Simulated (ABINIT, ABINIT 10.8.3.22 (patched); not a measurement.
# AlN (F-43m): changed settings of a GW run in ABINIT

Aim: change inputs of a GW run on AlN (F-43m) and see what moves.

Method: LDA and many-body steps on it, plane waves, in ABINIT 10.8.3.22 (patched build).

Most raw output is cut from this account.

## Step 1: Starting point

The structure is cubic, space group F-43m (No. 216). Conventional cell: a = 4.368 Å, b = 4.368 Å, c = 4.368 Å, α = 90.00°, β = 90.00°, γ = 90.00°. Nearest to Al lie 4 N at 1.89 Å. N has 4 Al at 1.89 Å nearest. Farther neighbours and most contacts between anions are not listed.

The cell and positions are those that the Materials Project relaxed with its own functionals (PBE, PBE+U or r2SCAN), kept fixed. This is not the form that AlN usually takes at ambient conditions.

## Step 2: Screening, 4×4×4 mesh, 16 bands, screening to 108.8 eV

This step: ABINIT 10.8.3.22 (patched build); RPA screening on LDA, plane waves, norm-conserving pseudopotentials.

The RPA dielectric matrix is built and inverted for each q.

File run.abi:

```
acell 3*1.0 Angstrom
rprim 
  -0.000000000000 2.183993559600 2.183993559600
  2.183993559600 -0.000000000000 2.183993559600
  2.183993559600 2.183993559600 -0.000000000000
ntypat 2
znucl 13 7
natom 2
typat 1 2
xred 
  0.000000000000 0.000000000000 0.000000000000
  0.750000000000 0.750000000000 0.750000000000
pp_dirpath "pseudos"
pseudos "Al.upf, N.upf"
ecut 36
ngkpt 4 4 4
nshiftk 1
shiftk 0 0 0
kptopt 1
chksymbreak 0
istwfk *1
occopt 1
irdwfk 1
optdriver 3
nband 16
ecuteps 4
inclvkb 2
awtr 1
symchi 1
indata_prefix "in"
outdata_prefix "out"
tmpdata_prefix "tmp"
```

The run is started by

```bash
abinit run.abi > log
```

Wall time 2.6 s (1 MPI rank of Arm Neoverse V2, shared host); peak memory 0.09 GiB.

This step gave:

| Quantity | Value |
| --- | --- |
| ε∞ with local fields, on this mesh, along the program's q direction | 4.971 |
| the same without local fields | 5.410 |
| plasma frequency | 23.01 eV |
| plane waves in the screening matrix | 59 |

Local fields lower ε∞ by 8 %. On a Γ-centred mesh this coarse the value itself is usually too large, while a short band sum pulls it down.

## Step 3: Base

The self-energy is evaluated for the states that the input lists, and the levels follow from it, in one-shot runs by the linearised quasiparticle equation.

This step: G0W0 on LDA, plane waves, norm-conserving pseudopotentials.

Edit run.abi of step 2 so:

```diff
@@ -23,8 +23,17 @@
 irdwfk 1
-optdriver 3
+optdriver 4
 nband 16
+gwcalctyp 0
+ecutsigx 36
+symsigma 1
+nkptgw 2
+kptgw 
+  0.0000000000 0.0000000000 0.0000000000
+  0.5000000000 0.5000000000 0.0000000000
+bdgw 
+  2 8
+  3 6
 ecuteps 4
-inclvkb 2
-awtr 1
-symchi 1
+irdscr 1
+ppmodel 1
 indata_prefix "in"
```

The run is started by

```bash
abinit run.abi > log
```

The job ended after 1.9 s (1 MPI rank; peak memory 0.09 GiB).

Numbers from this step:

```yaml
g0w0_gap_on_the_points_computed: 4.486 eV
starting_gap_on_the_mesh: 3.259 eV
k_of_the_valence_top: 0, 0, 0
k_of_the_conduction_bottom: 0.5, 0.5, 0
z_at_the_valence_top: 0.791
z_at_the_conduction_bottom: 0.837
least_direct_g0w0_gap_on_the_computed_points: 5.619 eV
```

The gap on the mesh goes from 3.26 eV to 4.49 eV, a correction of +1.23 eV.

## Step 4: Fewer bands in the self-energy

Edit run.abi of step 3 so:

```diff
@@ -24,3 +24,3 @@
 optdriver 4
-nband 16
+nband 14
 gwcalctyp 0
```

The run is started by

```bash
abinit run.abi > log
```

Run time: 1.9 s. Hardware: 1 MPI rank; peak memory 0.09 GiB.

Numbers from this step:

| Item | Value |
| --- | --- |
| G0W0 gap on the points computed | 4.471 eV |
| starting gap on the mesh | 3.259 eV |
| k of the valence top | 0, 0, 0 |
| k of the conduction bottom | 0.5, 0.5, 0 |
| Z at the valence top | 0.792 |
| Z at the conduction bottom | 0.838 |
| least direct G0W0 gap on the computed points | 5.609 eV |

## Step 5: No symmetry in the self-energy

Edit run.abi of step 4 so:

```diff
@@ -24,6 +24,6 @@
 optdriver 4
-nband 14
+nband 16
 gwcalctyp 0
 ecutsigx 36
-symsigma 1
+symsigma 0
 nkptgw 2
```

The run is started by

```bash
abinit run.abi > log
```

Elapsed: 4.9 s, on 1 MPI rank; peak memory 0.09 GiB.

This step gave:

```
G0W0 gap on the points computed              : 4.485 eV
starting gap on the mesh                     : 3.259 eV
k of the valence top                         : 0, 0, 0
k of the conduction bottom                   : 0.5, 0.5, 0
least direct G0W0 gap on the computed points : 5.618 eV
```

Against G0W0 in ABINIT (4×4×4 mesh, 16 bands, screening to 108.8 eV, Godby-Needs plasmon pole), the gap moves by −0.001 eV.

## Step 6: Broadening of the poles

Edit run.abi of step 5 so:

```diff
@@ -27,3 +27,3 @@
 ecutsigx 36
-symsigma 0
+symsigma 1
 nkptgw 2
@@ -38,2 +38,3 @@
 ppmodel 1
+zcut 1.0 eV
 indata_prefix "in"
```

The run is started by

```bash
abinit run.abi > log
```

Wall time 1.9 s (1 MPI rank); peak memory 0.09 GiB.

Numbers from this step:

```
G0W0 gap on the points computed              : 4.486 eV
starting gap on the mesh                     : 3.259 eV
k of the valence top                         : 0, 0, 0
k of the conduction bottom                   : 0.5, 0.5, 0
least direct G0W0 gap on the computed points : 5.619 eV
```

Against G0W0 in ABINIT (4×4×4 mesh, 16 bands, screening to 108.8 eV, Godby-Needs plasmon pole), the gap moves by +0.000 eV.

## Step 7: Exchange cutoff

Edit run.abi of step 6 so:

```diff
@@ -26,3 +26,3 @@
 gwcalctyp 0
-ecutsigx 36
+ecutsigx 10.8
 symsigma 1
@@ -38,3 +38,2 @@
 ppmodel 1
-zcut 1.0 eV
 indata_prefix "in"
```

The run is started by

```bash
abinit run.abi > log
```

Elapsed: 1.9 s, on 1 MPI rank; peak memory 0.09 GiB.

This step gave:

| Property | Result |
| --- | --- |
| G0W0 gap on the points computed | 4.394 eV |
| starting gap on the mesh | 3.259 eV |
| k of the valence top | 0, 0, 0 |
| k of the conduction bottom | 0.5, 0.5, 0 |
| Z at the valence top | 0.791 |
| Z at the conduction bottom | 0.837 |
| least direct G0W0 gap on the computed points | 5.54 eV |

## Step 8: Smaller part of the screening matrix

Edit run.abi of step 7 so:

```diff
@@ -26,3 +26,3 @@
 gwcalctyp 0
-ecutsigx 10.8
+ecutsigx 36
 symsigma 1
@@ -35,3 +35,3 @@
   3 6
-ecuteps 4
+ecuteps 1
 irdscr 1
```

The run is started by

```bash
abinit run.abi > log
```

It took 1.6 s on 1 MPI rank; peak memory 0.09 GiB.

This step gave:

| Item | Value |
| --- | --- |
| G0W0 gap on the points computed | 4.951 eV |
| starting gap on the mesh | 3.259 eV |
| k of the valence top | 0, 0, 0 |
| k of the conduction bottom | 0.5, 0.5, 0 |
| Z at the valence top | 0.828 |
| Z at the conduction bottom | 0.846 |
| least direct G0W0 gap on the computed points | 5.875 eV |

## Step 9: Another k mesh than the file's

Edit run.abi of step 8 so:

```diff
@@ -15,3 +15,3 @@
 ecut 36
-ngkpt 4 4 4
+ngkpt 5 5 5
 nshiftk 1
@@ -35,3 +35,3 @@
   3 6
-ecuteps 1
+ecuteps 4
 irdscr 1
```

The run is started by

```bash
abinit run.abi > log
```

The job ended after 1.1 s (1 MPI rank; peak memory 0.05 GiB).

The run stopped with an error after 1.1 s.

The program's words: Cannot continue, basic dimensions/parameters reported in the header do not agree with input file. Check consistency between the content of the WFK external file and the input file.

The fault put into this input: another k mesh than the file's.

## Step 10: Contour deformation on a plasmon-pole file

Edit run.abi of step 9 so:

```diff
@@ -15,3 +15,3 @@
 ecut 36
-ngkpt 5 5 5
+ngkpt 4 4 4
 nshiftk 1
@@ -25,3 +25,3 @@
 nband 16
-gwcalctyp 0
+gwcalctyp 2
 ecutsigx 36
@@ -37,3 +37,2 @@
 irdscr 1
-ppmodel 1
 indata_prefix "in"
```

The run is started by

```bash
abinit run.abi > log
```

Elapsed: 1.5 s, on 1 MPI rank; peak memory 0.09 GiB.

The run stopped with an error after 1.5 s.

The fault put into this input: contour deformation on a plasmon-pole file.

## Step 11: The runs together

Times are wall times on 1 MPI rank of Arm Neoverse V2, shared host, good to a factor of about two. A run's time includes the screening step that it read.

```tsv
run	mesh	bands	screening cutoff (eV)	DFT gap (eV)	gap on the mesh (eV)	direct (eV)	ε∞ used	time
base	4×4×4	16	108.8	3.259	4.486	5.619	4.97	4.5 s
fewer bands in the self-energy	4×4×4	14	108.8	3.259	4.471	5.609	4.97	4.5 s
no symmetry in the self-energy	4×4×4	16	108.8	3.259	4.485	5.618	4.97	7.4 s
broadening of the poles	4×4×4	16	108.8	3.259	4.486	5.619	4.97	4.5 s
exchange cutoff	4×4×4	16	108.8	3.259	4.394	5.540	4.97	4.4 s
smaller part of the screening matrix	4×4×4	16	27.2	3.259	4.951	5.875	4.97	4.2 s
```

## Step 12: What came out

```yaml
base: 4.486 eV
fewer_bands_in_the_self_energy: 4.471 eV
no_symmetry_in_the_self_energy: 4.485 eV
broadening_of_the_poles: 4.486 eV
exchange_cutoff: 4.394 eV
smaller_part_of_the_screening_matrix: 4.951 eV
known_limits: not at the basis limit; coarse k mesh
```

In words: Fewer bands in the self-energy: −0.015 eV against base (keys changed: nband). No symmetry in the self-energy: −0.001 eV against base (keys changed: symsigma). Broadening of the poles: no change against base (keys changed: zcut). Exchange cutoff: −0.092 eV against base (keys changed: ecutsigx). Smaller part of the screening matrix: +0.465 eV against base (keys changed: ecuteps). Bands and cutoff are finite, so the gap is not at the basis limit. The miss can reach some tenths of an eV and take either sign; the mesh is an error of its own. In the G0W0 runs levels were corrected at 2 k points alone, so a gap called «on the mesh» is the least over those, and an edge elsewhere would be missed. The 4×4×4 mesh is coarse for this cell, which bears on the long-range parts of exchange and screening.

[Paths, hosts, dates, memory and timing lines, banners, echoed tables and standing remarks are left out of the program output.]

[Logs are printed without paths, hosts, clocks, repeated set-up lines and the standing remarks that a program may print on its own settings, such as how far it seeks lower states.]

[Runs of the session that timed out or met a known fault of the program may be left out.]

[Hosts, paths, dates, database ids (printed as entryN), source tags and the programs' standing remarks are cut or masked in the printed files.]

[G0W0 gaps are taken among the corrected bands and points alone; a level outside them can change the order at an edge.]

[Where the unnamed code stands beside ABINIT at settings called matched, ABINIT's density can come from a denser mesh and the files from another edition; pairs whose starting gaps differed by over 0.03 eV were left out, so agreement reads better than it is.]
